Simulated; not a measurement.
# Si3N4 (P6_3/m) as a reference phase

Wanted: Si3N4 (P6_3/m) at rest, in the settings of the defect cells.

Calculated with an electronic-structure code; plane-wave PAW DFT, PBEsol; relaxation of a reference phase for chemical potentials; PAW set soft_1.

**1. The starting structure**

The structure is hexagonal, space group P6_3/m (No. 176). Conventional cell: a = 7.605 Å, b = 7.605 Å, c = 2.905 Å, α = 90.00°, β = 90.00°, γ = 120.00°. Nearest to Si lie 4 N at 1.73 to 1.74 Å. Nearest to N lie 3 Si at 1.73 Å. N has 3 Si at 1.73 to 1.74 Å nearest. Farther neighbours and most contacts between anions are not listed.

Coordinates:

```xyz
14
Lattice="7.6045 0.0000 0.0000 -3.8023 6.5857 0.0000 0.0000 0.0000 2.9052" Properties=species:S:1:pos:R:3 pbc="T T T"
Si   -1.3794    5.4329    2.1789
Si    2.2098    1.5218    0.7263
Si    4.0153    3.9110    0.7263
Si   -0.2130    2.6747    2.1789
Si    1.5924    5.0639    2.1789
Si    5.1817    1.1529    0.7263
N     0.0000    4.3905    2.1789
N     3.8023    2.1952    0.7263
N     4.8233    4.4115    2.1789
N    -1.4088    6.3829    0.7263
N     2.4298    4.6143    0.7263
N     1.3724    1.9714    2.1789
N    -1.0210    2.1743    0.7263
N     5.2111    0.2029    2.1789
```

**2. Reference phase**

Cell and atoms are relaxed together, until forces and stress fall under their thresholds.

The input, pbesol/input.yaml:

```yaml
crystal:
  lattice:
    - [7.6045444, 0.0, 0.0]
    - [-3.8022722, 6.5857287, 0.0]
    - [0.0, 0.0, 2.9051991]
  atoms:
    - { symbol: Si, position: [0.23108243, 0.82494615, 0.75] }
    - { symbol: Si, position: [0.40613628, 0.23108243, 0.25] }
    - { symbol: Si, position: [0.82494615, 0.59386372, 0.25] }
    - { symbol: Si, position: [0.17505385, 0.40613628, 0.75] }
    - { symbol: Si, position: [0.59386372, 0.76891757, 0.75] }
    - { symbol: Si, position: [0.76891757, 0.17505385, 0.25] }
    - { symbol: "N", position: [0.33333333, 0.66666667, 0.75] }
    - { symbol: "N", position: [0.66666667, 0.33333333, 0.25] }
    - { symbol: "N", position: [0.96919449, 0.6698534, 0.75] }
    - { symbol: "N", position: [0.29934109, 0.96919449, 0.25] }
    - { symbol: "N", position: [0.6698534, 0.70065891, 0.25] }
    - { symbol: "N", position: [0.3301466, 0.29934109, 0.75] }
    - { symbol: "N", position: [0.03080551, 0.3301466, 0.25] }
    - { symbol: "N", position: [0.70065891, 0.03080551, 0.75] }
basis:
  ecutwfc: 420
  xc_grid: 2
hamiltonian:
  xc: pbesol
  pseudopotentials: { kind: paw, paw: { folder: soft_1 }, xc_functional: pbe }
kpoints:
  mp_grid: { grid: [4, 4, 9] }
scf:
  occupations: { method: fermi_dirac, width: 0.01 }
  max_iter: 150
output:
  forces: true
  stress: true
relax:
  f_tol: 0.01
  max_steps: 60
  cell: {}
checkpoint:
  write: "../pbesol.run"
  compress: false
  write_wavefunctions: false
  write_every: 100000
```

The run is started by

```console
$ dft run input.yaml --threads 4 --pin off --max-ram 15073MiB --backend cpu --events-out ev --progress --plain --runs-dir out
```

Numbers of over 12 decimals in the logs are rounded to 6 here.

The program printed:

```text
[... repeated set-up lines and file paths are left out, and long positions are rounded to six places ...]
Engine: dft, aarch64-unknown-linux-gnu
Pseudopotentials: kind: paw
Pseudopotential: Si, paw, valence charge 4, recommended cutoff 420 eV (normal), soft_1/Si.paw
Pseudopotential: N, paw, valence charge 5, recommended cutoff 420 eV (normal), soft_1/N.paw
Functional definition: PBEsol
  exchange = pbesol_x
  correlation = pbesol_c
Crystal: 14 atoms, lattice volume = 145.497 Å³
Basis set: ecut = 420 eV, 2823 PW (Γ), exchange–correlation on 108×108×40 points (8 copies of the dense FFT grid, shifted against one another)
Bands: 46, of which v1, the nominal top of the filled ones, is band 32 counted from 1 (31 counted from 0)
Symmetry: 12 space group operations
Space group: P63/m (ITA 176), of the structure as read, at distance tolerance 5.3e-5 Å
k-points: 20 of 144
Non-local potential: Si, projectors of the file, l = 0: 2, l = 1: 2, l = 2: 1
Non-local potential: N, projectors of the file, l = 0: 2, l = 1: 2, l = 2: 1
PAW form: soft (Blöchl's): semilocal exchange-correlation on the pseudo side does not see the compensation charge
PAW frozen core: Si, regenerated for the run's functional, and the local potential with it (the file was generated under x = pbe(κ = 0.804, μ = 0.219515), c = pbe(β = 0.066725))
PAW frozen core: N, regenerated for the run's functional, and the local potential with it (the file was generated under x = pbe(κ = 0.804, μ = 0.219515), c = pbe(β = 0.066725))
PAW one-centre angular grid: Si, 110 points (default); XC on 64 Gauss nodes
PAW one-centre angular grid: N, 110 points (default); XC on 64 Gauss nodes
Initial density: superposition of atomic densities (chi_scale 0.1, normalization cell, long waves kept (reshape's long-wave potential 0.01 eV rms))
Initial wavefunctions: pseudopotential atomic-orbital guess
Functional: x = pbesol(κ = 0.804, μ = 0.123457), c = pbesol(β = 0.046)
SCF iter   1: F=—  HF=-6784.546887 eV  |F-HF|=—  |Δ(HF+E_count)|=         —  Δρ=1.49e-1  dr2=3.38e1  ethr=3.10e-3  ⟨swp⟩=6.8  Hψ=4423  notcnv=0  defer=19
preconditioner: auto → Resta (q_TF=auto, 2.379 Å⁻¹)  ε∞=3.5  [insulator: Δε(μ)=5.940 eV  Ē_g=15.426 eV  σ=0.010 eV  W_gap=1.00  n_scr=32 (ndim 8)  ℏωp=24.6 eV  f_vac=0.009  D(μ)=0.00/eV (n_scr^D=0)  ε∞_Penn≈3.5]
SCF iter   2: F=—  HF=-6774.251668 eV  |F-HF|=—  |Δ(HF+E_count)|=    1.03e1  Δρ=4.86e-2  dr2=1.97e0  ethr=3.10e-3  ⟨swp⟩=3.9  Hψ=2448  notcnv=0  defer=163
SCF iter   3: F=—  HF=-6773.875371 eV  |F-HF|=—  |Δ(HF+E_count)|=   3.76e-1  Δρ=2.39e-2  dr2=4.56e-1  ethr=3.07e-3  ⟨swp⟩=1.1  Hψ=826  notcnv=0  defer=163
SCF iter   4: F=—  HF=-6773.804978 eV  |F-HF|=—  |Δ(HF+E_count)|=   7.04e-2  Δρ=2.19e-3  dr2=8.13e-3  ethr=7.12e-4  ⟨swp⟩=2.3  Hψ=983  notcnv=0  defer=163
SCF iter   5: F=—  HF=-6773.809685 eV  |F-HF|=—  |Δ(HF+E_count)|=   4.71e-3  Δρ=1.44e-3  dr2=3.18e-3  ethr=1.27e-5  ⟨swp⟩=3.0  Hψ=1598  notcnv=0  defer=163
SCF iter   6: F=—  HF=-6773.809847 eV  |F-HF|=—  |Δ(HF+E_count)|=   1.62e-4  Δρ=4.35e-4  dr2=3.21e-4  ethr=4.97e-6  ⟨swp⟩=2.7  Hψ=1510  notcnv=0  defer=163
SCF iter   7: F=—  HF=-6773.809998 eV  |F-HF|=—  |Δ(HF+E_count)|=   1.50e-4  Δρ=9.41e-5  dr2=2.28e-5  ethr=5.02e-7  ⟨swp⟩=2.2  Hψ=1408  notcnv=0  defer=163
SCF iter   8: F=—  HF=-6773.809968 eV  |F-HF|=—  |Δ(HF+E_count)|=   2.97e-5  Δρ=2.32e-5  dr2=8.92e-7  ethr=3.56e-8  ⟨swp⟩=2.0  Hψ=1567  notcnv=0  defer=163
SCF iter   9: F=-6773.809970 eV  HF=-6773.809970 eV  |F-HF|=1.53e-8  |Δ(HF+E_count)|=   1.69e-6  Δρ=3.97e-6  dr2=2.76e-8  ethr=1.56e-10  ⟨swp⟩=5.4  Hψ=3401  notcnv=0
SCF 1 converged in 9 iterations: F = -6773.809970 eV  dr2 = 2.76e-8
  greatest PAW one-centre occupation: 0.791 electrons in one spin orbital (limit 2), on the N atom at site 7 (counted from 0), in its partial waves of l = 0
relax step   1: F+E_penalty+E_count = -6773.80996964 eV  Δ(F+E_penalty+E_count) = +0.000e0 eV  max|allowed force component| = 5.152e-2 eV/Å  Δτ_max = 0.0000 Å  P = +1.943 GPa  Ω = 145.497 Å³  (9 SCF iters, dr2 threshold 1.00e-7 eV, accepted)
[... the SCF cycles and remarks between the steps are left out from here to the last step ...]
relax step   2: F+E_penalty+E_count = -6773.81510997 eV  Δ(F+E_penalty+E_count) = -5.140e-3 eV  max|allowed force component| = 3.923e-2 eV/Å  Δτ_max = 0.0040 Å  P = +0.983 GPa  Ω = 145.998 Å³  energy of the carried Pulay correction = -8.392e-4 eV  (4 SCF iters, dr2 threshold 1.40e-6 eV, accepted)
relax step   3: F+E_penalty+E_count = -6773.81649051 eV  Δ(F+E_penalty+E_count) = -1.381e-3 eV  max|allowed force component| = 1.269e-2 eV/Å  Δτ_max = 0.0047 Å  P = -0.009 GPa  Ω = 146.524 Å³  energy of the carried Pulay correction = -1.716e-3 eV  (5 SCF iters, dr2 threshold 1.40e-6 eV, accepted)
relax step   4: F+E_penalty+E_count = -6773.81652207 eV  Δ(F+E_penalty+E_count) = -3.157e-5 eV  max|allowed force component| = 5.998e-3 eV/Å  Δτ_max = 0.0011 Å  P = -0.006 GPa  Ω = 146.513 Å³  energy of the carried Pulay correction = -1.699e-3 eV  (5 SCF iters, dr2 threshold 1.01e-8 eV, accepted)
Initial wavefunctions: pseudopotential atomic-orbital guess (no wavefunctions were taken with the density)
iter 1 solved again at ethr=3.25e-7 eV; its pass at ethr=3.10e-3 eV (dr2=2.08e-4 eV) is discarded
SCF iter   1: F=—  HF=-6773.818041 eV  |F-HF|=—  |Δ(HF+E_count)|=         —  Δρ=8.80e-5  dr2=3.45e-7  ethr=3.25e-7  ⟨swp⟩=6.0  Hψ=7873  notcnv=0
SCF iter   2: F=—  HF=-6773.818044 eV  |F-HF|=—  |Δ(HF+E_count)|=   3.14e-6  Δρ=4.44e-5  dr2=8.94e-8  ethr=5.40e-10  ⟨swp⟩=3.0  Hψ=1822  notcnv=0
SCF iter   3: F=—  HF=-6773.818066 eV  |F-HF|=—  |Δ(HF+E_count)|=   2.14e-5  Δρ=7.00e-6  dr2=8.03e-9  ethr=1.40e-10  ⟨swp⟩=2.2  Hψ=1384  notcnv=0
SCF iter   4: F=—  HF=-6773.818066 eV  |F-HF|=—  |Δ(HF+E_count)|=   4.66e-7  Δρ=4.32e-7  dr2=1.85e-10  ethr=1.25e-11  ⟨swp⟩=2.0  Hψ=1452  notcnv=0
SCF iter   5: F=-6773.818066 eV  HF=-6773.818066 eV  |F-HF|=1.13e-10  |Δ(HF+E_count)|=  5.64e-11  Δρ=2.06e-7  dr2=4.75e-11  ethr=1.00e-12  ⟨swp⟩=4.2  Hψ=2916  notcnv=0
SCF 5 converged in 5 iterations: F = -6773.818066 eV  dr2 = 4.75e-11
relax step   5: F+E_penalty+E_count = -6773.81806612 eV  Δ(F+E_penalty+E_count) = -1.544e-3 eV  max|allowed force component| = 6.002e-3 eV/Å  Δτ_max = 0.0000 Å  P = +0.016 GPa  Ω = 146.513 Å³  stress off target by 3.87e-2 GPa  SCF on the basis re-selected at this cell (its energy is not comparable with the rows above)  (5 SCF iters)
basis re-selected at this cell: Δ(F+E_penalty+E_count) = -1.544e-3 eV, ΔP = +0.021 GPa vs the last step (what re-selecting the basis moved, of the pressure what is left beyond the Pulay correction that the steps carried, after the strain that the cell walked [...]
SCF converged after 5 iterations
Free energy (F): -6773.818066 eV
Harris-Foulkes:  -6773.818066 eV  (|F-HF|=1.13e-10)
Internal energy: -6773.818066 eV  (E = F + TS)
E sigma→0 (E₀):  -6773.818066 eV
Fermi energy:    10.204411 eV
--- Per-component energies (eV) ---
  E_band       = 53.414444
  E_kinetic    = 1327.884511
  E_local      = -2027.198597  (includes V_loc(G=0)·N_el)
  E_nonlocal   = 407.834217
  E_hartree    = 712.991525
  E_xc         = -819.334955
  E_vxc        = -903.531145  (∫ρ·V_xc dr)
  E_paw        = -3977.228851  (= ΣΔE_a)
  E_vpaw       = -177.564845  (= ΣTr[D̂ρ^β])
  E_aug_tail   = 0.007170  (compensation charges beyond the density's cutoff)
  E_ewald      = -2399.187242
  E_core_change = 0.414155  (= ΣΔE_core)
  E_smearing   = -0.000000  (= −TS)
  E_closure    = -0.000000  (closes the sum)
  Σ components = -6773.818066   (vs F -6773.818066, Δ=0.00e0)
--- Forces (eV/Å), atoms counted from 1 ---
  atom   1  Si     0.00201496    -0.00576684     0.00000000
  atom   2  Si     0.00600171    -0.00113842     0.00000000
  atom   3  Si    -0.00398675    -0.00462843     0.00000000
  atom   4  Si     0.00398675     0.00462843     0.00000000
  atom   5  Si    -0.00600171     0.00113842     0.00000000
  atom   6  Si    -0.00201496     0.00576684     0.00000000
  atom   7  N     -0.00000000     0.00000000     0.00000000
  atom   8  N      0.00000000    -0.00000000     0.00000000
  atom   9  N      0.00329713     0.00150507     0.00000000
  atom  10  N      0.00034514     0.00360793     0.00000000
  atom  11  N      0.00295199    -0.00210286     0.00000000
  atom  12  N     -0.00295199     0.00210286     0.00000000
  atom  13  N     -0.00329713    -0.00150507     0.00000000
  atom  14  N     -0.00034514    -0.00360793     0.00000000
  max |Σ_I F_I| component: 3.20e-18 eV/Å
--- Stress (GPa, compression-positive) ---
        0.038702       0.000001       0.000000
       -0.000001       0.038702       0.000000
        0.000000       0.000000      -0.029855
  P = ⅓ Tr σ = 0.0159 GPa (0.159 kbar)
--- Relaxed structure (4 steps of the walk, 4 accepted, 1 SCFs on fresh bases) ---
  F+E_penalty+E_count = -6773.81806612 eV   max|allowed force component| = 6.002e-3 eV/Å   (the final SCF, on the basis selected at the relaxed cell)
  cell:  # Å, volume = 146.5131 Å³
    - [7.623745, 0, 0.0]
    - [-3.811873, 6.602357, 0.0]
    - [0.0, 0.0, 2.910778]
  atoms:
    - { symbol: Si, position: [0.232466, 0.826112, 0.750000] }
    - { symbol: Si, position: [0.406355, 0.232466, 0.25] }
    - { symbol: Si, position: [0.826112, 0.593645, 0.25] }
    - { symbol: Si, position: [0.173888, 0.406355, 0.750000] }
    - { symbol: Si, position: [0.593645, 0.767534, 0.750000] }
    - { symbol: Si, position: [0.767534, 0.173888, 0.25] }
    - { symbol: N, position: [0.333333, 0.666667, 0.750000] }
    - { symbol: N, position: [0.666667, 0.333333, 0.25] }
    - { symbol: N, position: [0.970385, 0.670018, 0.750000] }
    - { symbol: N, position: [0.300367, 0.970385, 0.25] }
    - { symbol: N, position: [0.670018, 0.699633, 0.25] }
    - { symbol: N, position: [0.329982, 0.300367, 0.750000] }
    - { symbol: N, position: [0.029615, 0.329982, 0.25] }
    - { symbol: N, position: [0.699633, 0.029615, 0.750000] }
```

Run time: 7.7 s. Hardware: 4 threads of Arm Neoverse V2, shared host; peak memory 0.52 GiB.

The steps of the relaxation:

| step | energy less that of the first step (eV) | largest force component (eV/Å) | pressure (GPa) | volume (Å³) |
| --- | --- | --- | --- | --- |
| 1 | 0.0000 | 0.0515 | 1.94 | 145.50 |
| 2 | -0.0051 | 0.0392 | 0.98 | 146.00 |
| 3 | -0.0065 | 0.0127 | -0.01 | 146.52 |
| 4 | -0.0066 | 0.0060 | -0.01 | 146.51 |
| 5* | -0.0081 | 0.0060 | 0.02 | 146.51 |

Relaxation steps marked * repeat the geometry before them on a plane-wave basis chosen anew for their cell, so energy and pressure can jump there.

Forces are held to the 12 operations that the run works with; a distortion that breaks them can't arise in this run.

| conventional cell, symmetrised | before | after | change |
| --- | --- | --- | --- |
| a (Å) | 7.605 | 7.624 | +0.3 % |
| b (Å) | 7.605 | 7.624 | +0.3 % |
| c (Å) | 2.905 | 2.911 | +0.2 % |
| volume (Å³/atom) | 10.39 | 10.47 | +0.7 % |

Final coordinates:

```xyz
14
Lattice="7.6237 0.0000 0.0000 -3.8119 6.6024 0.0000 0.0000 0.0000 2.9108" Properties=species:S:1:pos:R:3 pbc="T T T"
Si   -1.3768    5.4543    2.1831
Si    2.2118    1.5348    0.7277
Si    4.0352    3.9195    0.7277
Si   -0.2233    2.6829    2.1831
Si    1.6001    5.0675    2.1831
Si    5.1886    1.1481    0.7277
N     0.0000    4.4016    2.1831
N     3.8119    2.2008    0.7277
N     4.8439    4.4237    2.1831
N    -1.4091    6.4068    0.7277
N     2.4411    4.6192    0.7277
N     1.3707    1.9831    2.1831
N    -1.0321    2.1787    0.7277
N     5.2209    0.1955    2.1831
```

This step gave:

```
energy per atom on the program's zero : -483.8441 eV
```

The relaxation ends with a largest force component of 0.0060 eV/Å and a pressure of 0.02 GPa.

**3. What came out**

```json
{
  "formation energy from Si (diamond) and N (N2 molecule)": "-1.218 eV/atom",
  "volume per atom, start and end": "10.39 and 10.47 Å³",
  "cell vectors at the end, lengths": "7.624, 7.624, 2.911 Å"
}
```

What this shows: The cell grew by 0.7 % in volume. First to last step the energy falls by 0.008 eV, across changes of basis; the largest move, 0.010 Å, is that of Si3 and 5 other atoms alike. The energy per atom is on the program's own zero and has a meaning only in differences between runs alike.

[Logs are printed without paths, hosts, clocks, repeated set-up lines and the standing remarks that a program may print on its own settings, such as how far it seeks lower states.]

[Elemental Th, Pa, Ac and Ra were run at their measured lattice, without relaxation.]

[Hosts, paths, dates, database ids (printed as entryN), source tags and the programs' standing remarks are cut or masked in the printed files.]
